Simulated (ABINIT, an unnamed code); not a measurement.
# Ca2H6Os (Fm-3m): bands and cutoff in G0W0 with ABINIT, part 2 of 2

Aim: raise bands and screening cutoff together for Ca2H6Os (Fm-3m) and follow gap.

ABINIT 10.8.3.22 (patched build); PBEsol and many-body steps on it, plane waves. Known limits of the many-body steps: not at the basis limit; no spin polarisation; d states lean on the start; no spin-orbit coupling; coarse k mesh.

So far. Step 3 (Screening, 2×2×2 mesh, 40 bands, screening to 62.6 eV): Local fields lower ε∞ by 15 %. On a Γ-centred mesh this coarse the value itself is usually too large, while a short band sum pulls it down. Step 4 (40 bands, 62.6 eV): The gap on the mesh goes from 2.60 eV to 3.82 eV, a correction of +1.22 eV.

### 6. 83 bands, 114.3 eV

This step: G0W0 on PBEsol, plane waves, norm-conserving pseudopotentials.

File run.abi:

```
acell 3*1.0 Angstrom
rprim 
  -0.000000000000 3.614821300000 3.614821300000
  3.614821300000 -0.000000000000 3.614821300000
  3.614821300000 3.614821300000 -0.000000000000
ntypat 3
znucl 20 1 76
natom 9
typat 1 1 2 2 2 2 2 2 3
xred 
  0.250000000000 0.250000000000 0.250000000000
  0.750000000000 0.750000000000 0.750000000000
  0.762819760000 0.237180240000 0.237180240000
  0.237180240000 0.762819760000 0.762819760000
  0.237180240000 0.762819760000 0.237180240000
  0.762819760000 0.237180240000 0.762819760000
  0.237180240000 0.237180240000 0.762819760000
  0.762819760000 0.762819760000 0.237180240000
  0.000000000000 0.000000000000 0.000000000000
pp_dirpath "pseudos"
pseudos "Ca.upf, H.upf, Os.upf"
ecut 33
ngkpt 2 2 2
nshiftk 1
shiftk 0 0 0
kptopt 1
chksymbreak 0
istwfk *1
occopt 1
irdwfk 1
optdriver 4
nband 83
gwcalctyp 0
ecutsigx 33
symsigma 1
nkptgw 2
kptgw 
  0.5000000000 0.5000000000 0.0000000000
  0.0000000000 0.0000000000 0.0000000000
bdgw 
  20 23
  19 23
ecuteps 4.2
irdscr 1
ppmodel 1
indata_prefix "in"
outdata_prefix "out"
tmpdata_prefix "tmp"
```

The run is started by

```
$ abinit run.abi > log
```

Numbers of over 12 decimals in the logs are rounded to 6 here.

The program printed:

```text
.Version 10.8.3.22 of ABINIT. v10.8.2 released Aug 2026.

 Symmetries : space group Fm -3 m (#225); Bravais cF (face-center cubic)
[... echo of the input left out ...]
== DATASET  1 ==================================================================
-   mpi_nproc: 1, omp_nthreads: -1 (-1 if OMP is not activated)

--- !DatasetInfo
iteration_state: {dtset: 1, }
dimensions: {natom: 9, nkpt: 3, mband: 83, nsppol: 1, nspinor: 1, nspden: 1, mpw: 5817, }
cutoff_energies: {ecut:  33.0, pawecutdg:  -1.0, }
electrons: {nelect:   4.20000000E+01, charge:   0.00000000E+00, occopt:   1.00000000E+00, tsmear:   1.00000000E-02, }

 SIGMA: Calculation of the GW corrections

 Based on a program developped by R.W. Godby, V. Olevano, G. Onida, and L. Reining.
 Incorporated in ABINIT by V. Olevano, G.-M. Rignanese, and M. Torrent.
.Using double precision arithmetic ; gwpc =  8

[... cell and pseudopotentials left out ...]
--------------------------------------------------------------------------------

 ==== K-mesh for the wavefunctions ====
 Number of points in the irreducible wedge :     3
[... list of points left out ...]
 Together with 48 symmetry operations and time-reversal symmetry
 yields     8 points in the full Brillouin Zone.

 ==== Q-mesh for screening function ====
 Number of points in the irreducible wedge :     3
[... list of points left out ...]
 Together with 48 symmetry operations and time-reversal symmetry
 yields     8 points in the full Brillouin Zone.

 vcoul_init : cutoff-mode = AUXILIARY_FUNCTION
 q-points for optical limit:   1
     1)      0.000010    0.000020    0.000030
 setmesh: FFT mesh size selected  =    50x   50x   50
          total number of points  =       125000

 Number of electrons calculated from density =   42.0000; Expected =   42.0000
[...]
number of omega for Sigma on real axis              0
 max omega for Sigma on real axis  [eV]           0.00
 zcut for avoiding poles [eV]                     0.10

 EPSILON^-1 parameters (SCR file):
 dimension of the eps^-1 matrix on file            259
 dimension of the eps^-1 matrix used               259
 number of plane-waves for wavefunctions          5817
 number of bands                                    83
 number of q-points in IBZ                           3
 number of frequencies                               2
 number of real frequencies                          1
 number of imag frequencies                          1

 matrix elements of self-energy operator (all in [eV])

 Perturbative Calculation

--- !SelfEnergy_ee
iteration_state: {dtset: 1, }
kpoint     : [   0.500,    0.500,    0.000, ]
spin       : 1
KS_gap     :    2.604
QP_gap     :    3.834
Delta_QP_KS:    1.230
data: !SigmaeeData |
     Band     E0 <VxcDFT>   SigX SigC(E0)      Z dSigC/dE  Sig(E)    E-E0       E
       20   4.616 -17.054 -19.640   3.181   0.799  -0.252 -16.579   0.475   5.091
       21   4.616 -17.054 -19.640   3.181   0.799  -0.252 -16.579   0.475   5.091
       22   7.221 -13.746  -8.661  -3.030   0.829  -0.206 -12.042   1.705   8.925
[...]
--- !SelfEnergy_ee
iteration_state: {dtset: 1, }
kpoint     : [   0.000,    0.000,    0.000, ]
spin       : 1
KS_gap     :    4.543
QP_gap     :    6.528
Delta_QP_KS:    1.985
data: !SigmaeeData |
     Band     E0 <VxcDFT>   SigX SigC(E0)      Z dSigC/dE  Sig(E)    E-E0       E
[...]
22   8.990 -14.735  -8.063  -3.825   0.821  -0.218 -12.398   2.338  11.327
       23   8.990 -14.735  -8.063  -3.825   0.821  -0.218 -12.398   2.338  11.327

== END DATASET(S) ==============================================================
================================================================================

 -outvars: echo values of variables after computation  --------
           etotal      0.0000000000E+00
            nband          83
             nkpt           3
          spgroup         225
 [... the other variables as echoed above ...]

 Calculation completed.
```

Numbers from this step:

| Quantity | Value |
| --- | --- |
| G0W0 gap on the points computed | 3.834 eV |
| starting gap on the mesh | 2.604 eV |
| k of the valence top | 0.5, 0.5, 0 |
| k of the conduction bottom | 0.5, 0.5, 0 |
| Z at the valence top | 0.799 |
| Z at the conduction bottom | 0.829 |
| least direct G0W0 gap on the computed points | 3.834 eV |

Against G0W0 in ABINIT (2×2×2 mesh, 40 bands, screening to 62.6 eV, Godby-Needs plasmon pole), the gap moves by +0.013 eV.

### 7. Screening, 2×2×2 mesh, 174 bands, screening to 176.9 eV

This step: RPA screening on PBEsol, plane waves, norm-conserving pseudopotentials.

Changes to run.abi since step 6:

```diff
@@ -30,17 +30,8 @@
 irdwfk 1
-optdriver 4
-nband 83
-gwcalctyp 0
-ecutsigx 33
-symsigma 1
-nkptgw 2
-kptgw 
-  0.5000000000 0.5000000000 0.0000000000
-  0.0000000000 0.0000000000 0.0000000000
-bdgw 
-  20 23
-  19 23
-ecuteps 4.2
-irdscr 1
-ppmodel 1
+optdriver 3
+nband 174
+ecuteps 6.5
+inclvkb 2
+awtr 1
+symchi 1
 indata_prefix "in"
```

The run is started by

```
$ abinit run.abi > log
```

The program printed:

```text
.Version 10.8.3.22 of ABINIT. v10.8.2 released Aug 2026.

 Symmetries : space group Fm -3 m (#225); Bravais cF (face-center cubic)
[... echo of the input left out ...]
== DATASET  1 ==================================================================
-   mpi_nproc: 1, omp_nthreads: -1 (-1 if OMP is not activated)

--- !DatasetInfo
iteration_state: {dtset: 1, }
dimensions: {natom: 9, nkpt: 3, mband: 174, nsppol: 1, nspinor: 1, nspden: 1, mpw: 5817, }
cutoff_energies: {ecut:  33.0, pawecutdg:  -1.0, }
[...]
--------------------------------------------------------------------------------
[... chi0 elements left out ...]
 For q-point:  0.000010 0.000020 0.000030
  dielectric constant =   4.7417
  dielectric constant without local fields =   5.7447

  Average fulfillment of the sum rule on Im[epsilon] for q-point    1 :     73.42  [%]
[... wings left out ...]
  q-point number  2        q = ( 0.500000, 0.000000, 0.000000) [r.l.u.]
--------------------------------------------------------------------------------
[... chi0 elements left out ...]
  Average fulfillment of the sum rule on Im[epsilon] for q-point    2 :     78.14  [%]

 [... 1 further q-points ...]
```

This step gave:

```
ε∞ with local fields, on this mesh, along the program's q direction : 4.742
the same without local fields                                       : 5.745
plasma frequency                                                    : 24.76 eV
plane waves in the screening matrix                                 : 531
```

### 8. 174 bands, 176.9 eV

This step: G0W0 on PBEsol, plane waves, norm-conserving pseudopotentials.

Changes to run.abi since step 7:

```diff
@@ -30,8 +30,17 @@
 irdwfk 1
-optdriver 3
+optdriver 4
 nband 174
+gwcalctyp 0
+ecutsigx 33
+symsigma 1
+nkptgw 2
+kptgw 
+  0.5000000000 0.5000000000 0.0000000000
+  0.0000000000 0.0000000000 0.0000000000
+bdgw 
+  20 23
+  19 23
 ecuteps 6.5
-inclvkb 2
-awtr 1
-symchi 1
+irdscr 1
+ppmodel 1
 indata_prefix "in"
```

The run is started by

```
$ abinit run.abi > log
```

The program printed:

```text
.Version 10.8.3.22 of ABINIT. v10.8.2 released Aug 2026.

 Symmetries : space group Fm -3 m (#225); Bravais cF (face-center cubic)
[... echo of the input left out ...]
== DATASET  1 ==================================================================
-   mpi_nproc: 1, omp_nthreads: -1 (-1 if OMP is not activated)

--- !DatasetInfo
iteration_state: {dtset: 1, }
dimensions: {natom: 9, nkpt: 3, mband: 174, nsppol: 1, nspinor: 1, nspden: 1, mpw: 5817, }
cutoff_energies: {ecut:  33.0, pawecutdg:  -1.0, }
[...]
Band     E0 <VxcDFT>   SigX SigC(E0)      Z dSigC/dE  Sig(E)    E-E0       E
[...]
22   8.990 -14.735  -8.063  -4.308   0.815  -0.226 -12.807   1.928  10.918
       23   8.990 -14.735  -8.063  -4.308   0.815  -0.226 -12.807   1.928  10.918

== END DATASET(S) ==============================================================
================================================================================

 -outvars: echo values of variables after computation  --------
           etotal      0.0000000000E+00
            nband         174
             nkpt           3
          spgroup         225
 [... the other variables as echoed above ...]

 Calculation completed.
```

Numbers from this step:

```yaml
g0w0_gap_on_the_points_computed: 3.878 eV
starting_gap_on_the_mesh: 2.604 eV
k_of_the_valence_top: 0.5, 0.5, 0
k_of_the_conduction_bottom: 0.5, 0.5, 0
least_direct_g0w0_gap_on_the_computed_points: 3.878 eV
```

Against G0W0 in ABINIT (2×2×2 mesh, 83 bands, screening to 114.3 eV, Godby-Needs plasmon pole), the gap moves by +0.044 eV.

### 9. Side by side

```csv
run,mesh,bands,screening cutoff (eV),DFT gap (eV),gap on the mesh (eV),direct (eV),ε∞ used
"40 bands, 62.6 eV",2×2×2,40,62.6,2.604,3.821,3.821,4.68
"83 bands, 114.3 eV",2×2×2,83,114.3,2.604,3.834,3.834,4.73
"174 bands, 176.9 eV",2×2×2,174,176.9,2.604,3.878,3.878,4.74
```

### 10. Summary of results

| Property | Result |
| --- | --- |
| 40 bands, 62.6 eV | 3.821 eV |
| 83 bands, 114.3 eV | 3.834 eV |
| 174 bands, 176.9 eV | 3.878 eV |
| known limits | not at the basis limit; no spin polarisation; d states lean on the start; no spin-orbit coupling; coarse k mesh |

In words: From the first rung to the last the gap moves by +0.06 eV. The steps are not yet shrinking, so no limit is drawn. In the G0W0 runs levels were corrected at 2 k points alone, so a gap called «on the mesh» is the least over those, and an edge elsewhere would be missed. The 2×2×2 mesh is coarse for this cell, which bears on the long-range parts of exchange and screening. The runs have no spin polarisation. For a closed low-spin shell that is the natural state; where a d or f shell is open it is a constraint, and the gap is then not the crystal's own. With d states at the gap, one-shot GW leans hard on its start. The many-body steps are scalar-relativistic: spin-orbit coupling is not in them.

[Paths, hosts, dates, memory and timing lines, banners, echoed tables and standing remarks are left out of the program output.]

[Logs are printed without paths, hosts, clocks, repeated set-up lines and the standing remarks that a program may print on its own settings, such as how far it seeks lower states.]

[Runs of the session that timed out or met a known fault of the program may be left out.]

[Hosts, paths, dates, database ids (printed as entryN), source tags and the programs' standing remarks are cut or masked in the printed files.]

[G0W0 gaps are taken among the corrected bands and points alone; a level outside them can change the order at an edge.]

[Where the unnamed code stands beside ABINIT at settings called matched, ABINIT's density can come from a denser mesh and the files from another edition; pairs whose starting gaps differed by over 0.03 eV were left out, so agreement reads better than it is.]
